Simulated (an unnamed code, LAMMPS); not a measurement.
**Liquid sulfolane at 280 K (120 atoms): cost and accuracy of settings**

One fixed geometry of liquid sulfolane at 280 K (120 atoms) is solved on a ladder of settings. A setting counts as converged where the r.m.s. difference of forces stays under 1 % of the r.m.s. force.

Calculated with the unnamed code; Kohn-Sham DFT, PBE+D4, PAW (set soft_2), plane waves.

Report form: the programs' logs are mostly left out.

## 1. Set-up

The cell holds 120 atoms: 16 O, 8 S, 32 C and 64 H. Cell: a = 10.821 Å, b = 10.821 Å, c = 10.821 Å, α = 90.0°, β = 90.0°, γ = 90.0°. 8 sulfolane placed at random, at 1.26 g/cm³; overlaps pushed apart, then 10 ps at 430 K with MMFF94 bonds, angles, torsions, charges and radii (Halgren, J. Comput. Chem. 17, 490 (1996)) in harmonic and 12-6 forms. Snapshot after 20 ps at 280 K and fixed volume.

Limits known from the start: The network of contacts between molecules at the start is that of the classical potential that made the cell, and needn't be the one that DFT or experiment would give. The density was typed from a rule of thumb and may lie off the real one at this temperature. Only the Γ point is sampled, in a cell whose shortest periodic width is 11 Å.

## 2. The classical run that made the cell

A classical potential makes the cell.

This step: classical MD, MMFF94 bonds, angles, torsions, charges and radii (Halgren, J. Comput. Chem. 17, 490 (1996)) in harmonic and 12-6 forms (LAMMPS 22 Jul 2025 - Update 4).

The input, in.lmp:

```
# liquid sulfolane
units real
atom_style full
boundary p p p
bond_style harmonic
angle_style harmonic
dihedral_style opls
improper_style harmonic
special_bonds lj 0 0 0.5 coul 0 0 0.75
read_data data.lmp
neigh_modify delay 0 every 1 check yes one 4000
comm_modify cutoff 12.0
timestep 0.5
thermo_style custom step time temp pe press density
thermo_modify norm yes
# push overlapping molecules apart
pair_style soft 2.6
pair_coeff * * 0.0
variable a equal ramp(1,60)
fix ad all adapt 1 pair soft a * * v_a
velocity all create 430 45148 mom yes dist gaussian
fix lim all nve/limit 0.03
fix lan all langevin 430 430 50 45149 zero yes
thermo 1000
run 3000 post no
unfix ad
pair_style lj/cut/coul/long 9.0
pair_modify mix arithmetic tail yes
pair_coeff 1 1 0.0763 3.0960   # O
pair_coeff 2 2 0.2681 3.4180   # S
pair_coeff 3 3 0.0678 3.3680   # C
pair_coeff 4 4 0.0216 2.5400   # H
kspace_style pppm 1.0e-4
thermo 100
# [... 16 lines left out ...]
compute msd all msd com yes
thermo 5000
fix md all nvt temp 280 280 100
run 20000 post no
print "== T280: mean square displacement over the hold $(c_msd[4]:%.2f) A^2"
unfix md
uncompute msd
write_dump all custom T280.dump id type xs ys zs modify sort id
```

Command:

```sh
$ lmp -in in.lmp -log none -nocite
```

The input also reads data.lmp (atoms, bonds and types; not printed here).

## 3. Plane-wave single point

The first run fixes the reference, at a cutoff of 420 eV.

The input, input.yaml:

```yaml
crystal:
  lattice:
    - [10.82057, 0.0, 0.0]
    - [0.0, 10.82057, 0.0]
    - [0.0, 0.0, 10.82057]
  atoms:
    - { symbol: O, position: [0.28705, 0.74031, 0.77486] }
    - { symbol: S, position: [0.19918, 0.83251, 0.80741] }
    - { symbol: O, position: [0.10433, 0.80962, 0.90375] }
    - { symbol: C, position: [0.28736, 0.97854, 0.83404] }
    - { symbol: C, position: [0.2758, 0.05156, 0.71196] }
    - { symbol: C, position: [0.14127, 0.02898, 0.66715] }
    - { symbol: C, position: [0.12041, 0.89057, 0.66964] }
    - { symbol: H, position: [0.38003, 0.95824, 0.86458] }
    - { symbol: H, position: [0.23395, 0.03178, 0.90414] }
    - { symbol: H, position: [0.30684, 0.14774, 0.72999] }
    - { symbol: H, position: [0.33983, 0.01602, 0.6425] }
    - { symbol: H, position: [0.07682, 0.07454, 0.72977] }
    - { symbol: H, position: [0.12247, 0.05078, 0.57303] }
    - { symbol: H, position: [0.02268, 0.85752, 0.67553] }
    - { symbol: H, position: [0.15337, 0.84072, 0.58797] }
    - { symbol: O, position: [0.80658, 0.29066, 0.37167] }
    - { symbol: S, position: [0.76411, 0.17474, 0.42366] }
    - { symbol: O, position: [0.83322, 0.05913, 0.40984] }
    - { symbol: C, position: [0.73762, 0.19347, 0.58673] }
    - { symbol: C, position: [0.59797, 0.20339, 0.59365] }
    - { symbol: C, position: [0.54191, 0.1188, 0.49564] }
    - { symbol: C, position: [0.60767, 0.15127, 0.37358] }
    - { symbol: H, position: [0.78718, 0.27651, 0.6255] }
    - { symbol: H, position: [0.76895, 0.10476, 0.62573] }
    - { symbol: H, position: [0.57687, 0.18672, 0.68847] }
    - { symbol: H, position: [0.57464, 0.2947, 0.56155] }
    - { symbol: H, position: [0.54518, 0.02198, 0.52551] }
    - { symbol: H, position: [0.43509, 0.13293, 0.485] }
    - { symbol: H, position: [0.60462, 0.07937, 0.30439] }
    - { symbol: H, position: [0.57852, 0.23501, 0.33135] }
    - { symbol: O, position: [0.26593, 0.89791, 0.40862] }
    - { symbol: S, position: [0.23565, 0.94882, 0.29028] }
    - { symbol: O, position: [0.31507, 0.04865, 0.24111] }
    - { symbol: C, position: [0.20241, 0.82444, 0.195] }
    - { symbol: C, position: [0.06101, 0.81833, 0.18387] }
    - { symbol: C, position: [0.01737, 0.95008, 0.18711] }
    - { symbol: C, position: [0.08293, 0.00933, 0.29951] }
    - { symbol: H, position: [0.23723, 0.73745, 0.2356] }
    - { symbol: H, position: [0.25114, 0.84206, 0.10887] }
    - { symbol: H, position: [0.03681, 0.76286, 0.10417] }
    - { symbol: H, position: [0.018, 0.77253, 0.2576] }
    - { symbol: H, position: [0.0355, 0.99657, 0.10079] }
    - { symbol: H, position: [0.92161, 0.95646, 0.20322] }
    - { symbol: H, position: [0.08658, 0.10978, 0.29308] }
    - { symbol: H, position: [0.03614, 0.96668, 0.38053] }
    - { symbol: O, position: [0.09042, 0.28946, 0.85053] }
    - { symbol: S, position: [0.97288, 0.27474, 0.91593] }
    - { symbol: O, position: [0.90684, 0.1613, 0.90905] }
    - { symbol: C, position: [0.00751, 0.30528, 0.07812] }
    - { symbol: C, position: [0.96949, 0.43658, 0.10283] }
    - { symbol: C, position: [0.84891, 0.44486, 0.03087] }
    - { symbol: C, position: [0.87553, 0.40986, 0.90032] }
    - { symbol: H, position: [0.10941, 0.30724, 0.09301] }
    - { symbol: H, position: [0.95194, 0.23628, 0.13744] }
    - { symbol: H, position: [0.94298, 0.46022, 0.19767] }
    - { symbol: H, position: [0.03351, 0.49925, 0.06381] }
    - { symbol: H, position: [0.78662, 0.37719, 0.06148] }
    - { symbol: H, position: [0.80328, 0.53751, 0.0359] }
    - { symbol: H, position: [0.78509, 0.38547, 0.85975] }
    - { symbol: H, position: [0.93495, 0.46964, 0.84929] }
    - { symbol: O, position: [0.68046, 0.98841, 0.07045] }
    - { symbol: S, position: [0.66421, 0.95131, 0.94152] }
    - { symbol: O, position: [0.6004, 0.02731, 0.84758] }
    - { symbol: C, position: [0.81087, 0.89983, 0.88506] }
    - { symbol: C, position: [0.80181, 0.75902, 0.88401] }
    - { symbol: C, position: [0.67602, 0.7302, 0.84737] }
    - { symbol: C, position: [0.59586, 0.80601, 0.93872] }
    - { symbol: H, position: [0.89117, 0.92633, 0.94524] }
    - { symbol: H, position: [0.82511, 0.93792, 0.79031] }
    - { symbol: H, position: [0.87868, 0.72031, 0.83067] }
    - { symbol: H, position: [0.82315, 0.72732, 0.97922] }
    - { symbol: H, position: [0.66617, 0.76015, 0.75288] }
    - { symbol: H, position: [0.65973, 0.6295, 0.85499] }
    - { symbol: H, position: [0.5007, 0.80616, 0.90432] }
    - { symbol: H, position: [0.60487, 0.77046, 0.02985] }
    - { symbol: O, position: [0.2624, 0.53076, 0.0997] }
    - { symbol: S, position: [0.39018, 0.49843, 0.0656] }
    - { symbol: O, position: [0.49765, 0.57278, 0.08964] }
    [... 36 atom lines left out ...]
    - { symbol: H, position: [0.24681, 0.26732, 0.41853] }
    - { symbol: H, position: [0.27466, 0.42015, 0.37595] }
    - { symbol: H, position: [0.21873, 0.32766, 0.64158] }
    - { symbol: H, position: [0.36145, 0.39358, 0.59431] }
    - { symbol: H, position: [0.20902, 0.54608, 0.69427] }
    - { symbol: H, position: [0.26934, 0.59399, 0.54442] }
kpoints:
  mp_grid: { grid: [1, 1, 1] }
hamiltonian:
  xc: pbe
  dispersion: d4
scf:
  occupations: { method: fermi_dirac, width: 0.05 }
output:
  forces: true
  stress: true
  populations: true
  dos:
    method: { smearing: { sigma: 0.1 } }
    de: 0.1
    projected: { site_lists: { C: [C], H: [H], O: [O], S: [S] } }
  eigenvalues: true
  write_density: true
  write_potential: true
  volumetric_format: npy
  elf: true
```

Command:

```sh
$ dft run input.yaml --threads 4 --pin off --max-ram 8192MiB --backend cpu --events-out ev --progress --plain --runs-dir out
```

It took 15 s on 4 threads of Arm Neoverse V2, shared host; peak memory 1.4 GiB; 56 s of CPU time.

Numbers from this run:

- free energy: -25344.7305 eV
- free energy per atom: -211.2061 eV/atom
- SCF cycles: 10
- pressure: 2.027 GPa
- r.m.s. force component: 0.8369 eV/Å
- longest force: 3.276 eV/Å
- Fermi energy: 2.077 eV
- gap (highest filled to lowest empty level): 5.586 eV
- spilling of the projection: 0.01827

The r.m.s. force component of 0.84 eV/Å and the pressure of 2.0 GPa set the scale for the differences below.

## 4. Cutoff 300 eV

The basis is cut, and this run measures the price in accuracy. It goes from 420 to 300 eV.

input.yaml, the sections that differ from step 3:

```yaml
output:
  forces: true
  stress: true
  populations: true
  dos:
    method: { smearing: { sigma: 0.15 } }
    de: 0.1
    projected: { site_lists: { C: [C], H: [H], O: [O], S: [S] } }
  eigenvalues: true
basis:
  ecutwfc: "300 eV"
# crystal, kpoints, hamiltonian, scf: as in step 3
```

Wall time 10 s (4 threads); peak memory 0.96 GiB; 39 s of CPU time.

The program notes that the cutoff lies under the one recommended for these potentials.

Forces differ from the reference by 69 meV/Å r.m.s., 8.3 % of their size, far over a tolerance of 1 %; the energy by +112 meV/atom, the pressure by +0.33 GPa and the gap by -0.012 eV. The setting is coarser than the default on purpose.

## 5. Support functions low

With localised support functions most steps grow linearly with size, though the diagonalisation grows faster unless the density matrix is cut; this run measures error and cost at this size.

This step: Kohn-Sham DFT, PBE+D4, PAW (set soft_2), localised support functions (low) (unnamed code).

input.yaml, the sections that differ from step 4:

```yaml
scf:
  occupations: { method: fermi_dirac, width: 0.05 }
  eigensolver: { kind: { support_functions: { accuracy: low } } }
  max_iter: 150
output:
  forces: true
  stress: true
  populations: true
  dos:
    method: { smearing: { sigma: 0.1 } }
    de: 0.1
    projected: { site_lists: { C: [C], H: [H], O: [O], S: [S] } }
  eigenvalues: true
# crystal, kpoints, hamiltonian: as in step 4
# basis: removed
```

Elapsed: 80 s, on 4 threads; peak memory 2.2 GiB; 5.1 min of CPU time.

The program notes that the band table was not solved further than the SCF left it and it switched symmetry off.

Keys that differ from the reference: support_functions.accuracy = "low" and scf.max_iter = 150.

Forces differ from the reference by 5.5 meV/Å r.m.s., 0.66 % of their size, within a tolerance of 1 %; the energy by -3.7 meV/atom and the pressure by -0.027 GPa. It took 80 s and 11 cycles; the reference's time can't be set against it, since the two runs asked for unlike analyses.

## 6. Functional PBE0+D4

PBE0 mixes in a quarter of exact exchange at all ranges. Besides, the parameters of the dispersion term change with the functional.

This step: Kohn-Sham DFT, PBE0+D4, PAW (set soft_2), plane waves (unnamed code).

input.yaml, the sections that differ from step 5:

```yaml
hamiltonian:
  xc: pbe0
  dispersion: d4
scf:
  occupations: { method: fermi_dirac, width: 0.05 }
output:
  forces: true
  stress: true
  populations: intrinsic
  dos:
    method: { smearing: { sigma: 0.08 } }
    de: 0.1
    projected: { site_lists: { C: [C], H: [H], O: [O], S: [S] } }
  eigenvalues: true
# crystal, kpoints: as in step 5
```

Run time: 2.7 min. Hardware: 4 threads; peak memory 3 GiB.

The program notes that the exchange threshold is loose for the stress and the SCF threshold is loose for the stress.

Forces differ from the reference by 287 meV/Å r.m.s., 34 % of their size; the pressure by -3.0 GPa and the gap by +2.2 eV. It took 2.7 min and 17 cycles; the reference's time can't be set against it, since the two runs asked for unlike analyses.

## 7. R2SCAN+rVV10 (500 eV)

The model changes to r2SCAN+rVV10: the semilocal functional is swapped along with the treatment of dispersion, so the differences belong to both. Besides, the cutoff goes from 420 to 500 eV.

This step: Kohn-Sham DFT, r2SCAN+rVV10, PAW (set soft_2), plane waves (unnamed code).

input.yaml, as its differences from that of step 6:

```diff
@@ -10,4 +10,4 @@
 hamiltonian:
-  xc: pbe0
-  dispersion: d4
+  xc: r2scan
+  dispersion: rvv10
 scf:
@@ -19,3 +19,3 @@
   dos:
-    method: { smearing: { sigma: 0.08 } }
+    method: { smearing: { sigma: 0.1 } }
     de: 0.1
```

Run time: 1.9 min. Hardware: 4 threads; peak memory 4.1 GiB; 7.3 min of CPU time.

Keys that differ from the reference: hamiltonian.dispersion = "rvv10" and hamiltonian.xc = "r2scan".

Forces differ from the reference by 182 meV/Å r.m.s., 22 % of their size; the pressure by -1.9 GPa and the gap by +0.38 eV. It took 1.9 min and 11 cycles; the reference's time can't be set against it, since the two runs asked for unlike analyses.

## 8. Functional BLYP+D4

BLYP pairs Becke exchange with LYP correlation, a common choice for molecules and liquids; it tends to underbind solids. Besides, the parameters of the dispersion term change with the functional.

This step: Kohn-Sham DFT, BLYP+D4, PAW (set soft_2), plane waves (unnamed code).

input.yaml, the sections that differ from step 7:

```yaml
hamiltonian:
  xc: blyp
  dispersion: d4
output:
  forces: true
  stress: true
  populations: true
  dos:
    method: { smearing: { sigma: 0.08 } }
    de: 0.1
    projected: { site_lists: { C: [C], H: [H], O: [O], S: [S] } }
  eigenvalues: true
# crystal, kpoints, scf: as in step 7
```

It took 20 s on 4 threads; peak memory 1.4 GiB.

Forces differ from the reference by 147 meV/Å r.m.s., 18 % of their size; the pressure by +0.31 GPa and the gap by +0.038 eV.

## 9. Spin polarised

Spin is switched on, but no starting moments are typed.

This step: Kohn-Sham DFT, PBE+D4, PAW (set soft_2), plane waves (unnamed code).

input.yaml, the sections that differ from step 8:

```yaml
hamiltonian:
  xc: pbe
  dispersion: d4
scf:
  occupations: { method: fermi_dirac, width: 0.05 }
  lower_state_search: "off"
output:
  forces: true
  stress: true
  populations: intrinsic
  dos:
    method: { smearing: { sigma: 0.15 } }
    de: 0.1
    projected: { site_lists: { C: [C], H: [H], O: [O], S: [S] } }
  eigenvalues: true
magnetization:
  spin_polarized: true
# crystal, kpoints: as in step 8
```

Run time: 16 s. Hardware: 4 threads; peak memory 1.6 GiB; 63 s of CPU time.

The program notes that spin was on with no starting moments.

Keys that differ from the reference: magnetization.spin_polarized = true and scf.lower_state_search = "off".

Forces differ from the reference by 0.02 meV/Å r.m.s., 0.0024 % of their size. The run ended on the unpolarised solution; from a start without moments that doesn't show that none is preferred.

Numbers from this run:

| Quantity | Value |
| --- | --- |
| free energy | -25344.7305 eV |
| free energy per atom | -211.2061 eV/atom |
| SCF cycles | 12 |
| pressure | 2.027 GPa |
| r.m.s. force component | 0.8369 eV/Å |
| longest force | 3.276 eV/Å |
| Fermi energy | 2.077 eV |
| gap (highest filled to lowest empty level) | 5.586 eV |

Length of the force by element:

```csv
element,coordination,atoms,mean length of the force (eV/Å),spread,least,most
C,all,32,1.70,0.725,0.300,3.14
H,all,64,0.920,0.436,0.264,2.02
O,all,16,1.32,0.750,0.171,2.55
S,all,8,2.02,0.950,0.561,3.28
```

Intrinsic-atomic-orbital charges by element:

```csv
element,coordination,atoms,mean charge (e),spread,least,most
C,all,32,-0.437,0.116,-0.579,-0.301
H,all,64,0.193,0.0168,0.151,0.229
O,all,16,-0.916,0.0107,-0.944,-0.901
S,all,8,2.03,0.0189,1.99,2.06
```

Density of states as counts of states in windows of 1 eV (from the Fermi level), total and the larger projections:

```csv
from (eV),to (eV),total up,total down,C p,O p,H s,S p,C s
-14,-13,5.4,5.4,2.0,0.2,1.5,1.0,3.6
-13,-12,0.0,0.0,0.0,0.0,0.0,0.0,0.0
-12,-11,7.1,7.1,4.4,0.3,3.6,1.4,4.0
-11,-10,8.9,8.9,4.9,1.7,3.9,0.4,3.4
-10,-9,4.3,4.3,4.8,0.9,1.4,1.0,0.1
-9,-8,12.0,12.0,10.8,4.4,3.3,2.6,0.2
-8,-7,22.8,22.8,17.2,11.9,7.6,4.9,0.8
-7,-6,10.4,10.4,8.9,5.2,3.5,2.0,0.3
-6,-5,21.1,21.1,26.3,4.5,10.1,0.2,0.4
-5,-4,18.5,18.5,13.7,15.5,6.2,0.1,0.2
-4,-3,18.4,18.4,5.3,27.4,2.4,0.4,0.2
-3,-2,4.4,4.4,3.1,4.6,0.5,0.1,0.1
-2,2,0.0,0.0,0.0,0.0,0.0,0.0,0.0
2,3,2.0,2.0,0.5,0.2,1.3,0.3,0.6
3,4,12.9,12.9,3.6,2.6,6.0,4.1,2.0
4,5,19.5,19.5,7.1,3.4,7.8,6.4,2.5
```

Between -25 and -14 eV lie 69 more states.

The levels nearest the highest filled one (over half full), pooled over k-points and spins:

```csv
level less the highest filled one (eV),occupation
-0.114,1
-0.114,1
-0.105,1
-0.105,1
0,1
0,1
5.59,0
5.59,0
5.70,0
5.70,0
5.92,0
5.92,0
```

## 10. Accuracy high

The program's preset is set to high. The cutoff stays at 420 eV, so this doesn't test the plane-wave basis.

input.yaml, the sections that differ from step 9:

```yaml
scf:
  occupations: { method: fermi_dirac, width: 0.05 }
output:
  forces: true
  stress: true
  populations: true
  dos:
    method: { smearing: { sigma: 0.08 } }
    de: 0.1
    projected: { site_lists: { C: [C], H: [H], O: [O], S: [S] } }
  eigenvalues: true
accuracy: high
# crystal, kpoints, hamiltonian: as in step 9
# magnetization: removed
```

Run time: 16 s. Hardware: 4 threads; peak memory 1.6 GiB.

Forces differ from the reference by 0.015 meV/Å r.m.s., 0.0018 % of their size, well within a tolerance of 1 %.

## 11. Functional r2SCAN+D4 (500 eV)

The meta-GGA r2SCAN uses the kinetic energy density as well as the density and its gradient. Besides, the parameters of the dispersion term change with the functional and the cutoff goes from 420 to 500 eV.

This step: Kohn-Sham DFT, r2SCAN+D4, PAW (set soft_2), plane waves (unnamed code).

input.yaml, as its differences from that of step 10:

```diff
@@ -10,3 +10,3 @@
 hamiltonian:
-  xc: pbe
+  xc: r2scan
   dispersion: d4
@@ -23,2 +23 @@
   eigenvalues: true
-accuracy: high
```

Elapsed: 37 s, on 4 threads; peak memory 3 GiB; 2.4 min of CPU time.

Forces differ from the reference by 200 meV/Å r.m.s., 24 % of their size; the pressure by -2.0 GPa and the gap by +0.51 eV. It took 37 s and 11 cycles; the reference's time can't be set against it, since the two runs asked for unlike analyses.

## 12. Cost against change

Differences are against the plane-wave reference (Kohn-Sham DFT, PBE+D4, PAW (set soft_2), plane waves), whose r.m.s. force component is 0.837 eV/Å. Energies are set beside the reference only for runs with its functional, potentials and electron count. The program adds a Pulay correction for the finite basis to its stress, so pressure follows the cutoff otherwise than in a code without one. Times are for 4 threads of Arm Neoverse V2, shared host. The reference's time includes ELF and grids, which some other runs skip.

```csv
run,"Δ force, r.m.s. (meV/Å)",share of r.m.s. force (%),Δ energy (meV/atom),Δ pressure (GPa),Δ gap (eV),cycles,time,host memory (GiB)
reference,-,-,-,-,-,10,15 s,1.4
cutoff 300 eV,69.2,8.27,112,0.331,-0.0118,11,10 s,0.96
support functions low,5.53,0.661,-3.72,-0.0268,9.0e-4,11,80 s,2.2
functional PBE0+D4,287,34.3,-,-3.02,2.17,17,2.7 min,3.0
r2SCAN+rVV10 (500 eV),182,21.7,-,-1.94,0.375,11,1.9 min,4.1
functional BLYP+D4,147,17.5,-,0.306,0.0376,14,20 s,1.4
spin polarised §,0.02,0.0024,0,-1.0e-4,1.0e-4,12,16 s,1.6
accuracy high,0.015,0.0018,0,0,0,13,16 s,1.6
functional r2SCAN+D4 (500 eV),200,23.9,-,-2.04,0.505,11,37 s,3.0
```

§ No starting moments were typed, so this run doesn't test for magnetism.

(Part 1 of 2 ends here.)

[Logs are printed without paths, hosts, clocks, repeated set-up lines and the standing remarks that a program may print on its own settings, such as how far it seeks lower states.]

[Hosts, paths, dates, database ids (printed as entryN), source tags and the programs' standing remarks are cut or masked in the printed files.]

[The MMFF94 radii named for the starting cell were scaled by 0.96; in molecules described by MMFF94, hydrogen bound to N, O or S took a small fixed 12-6 site in their place.]
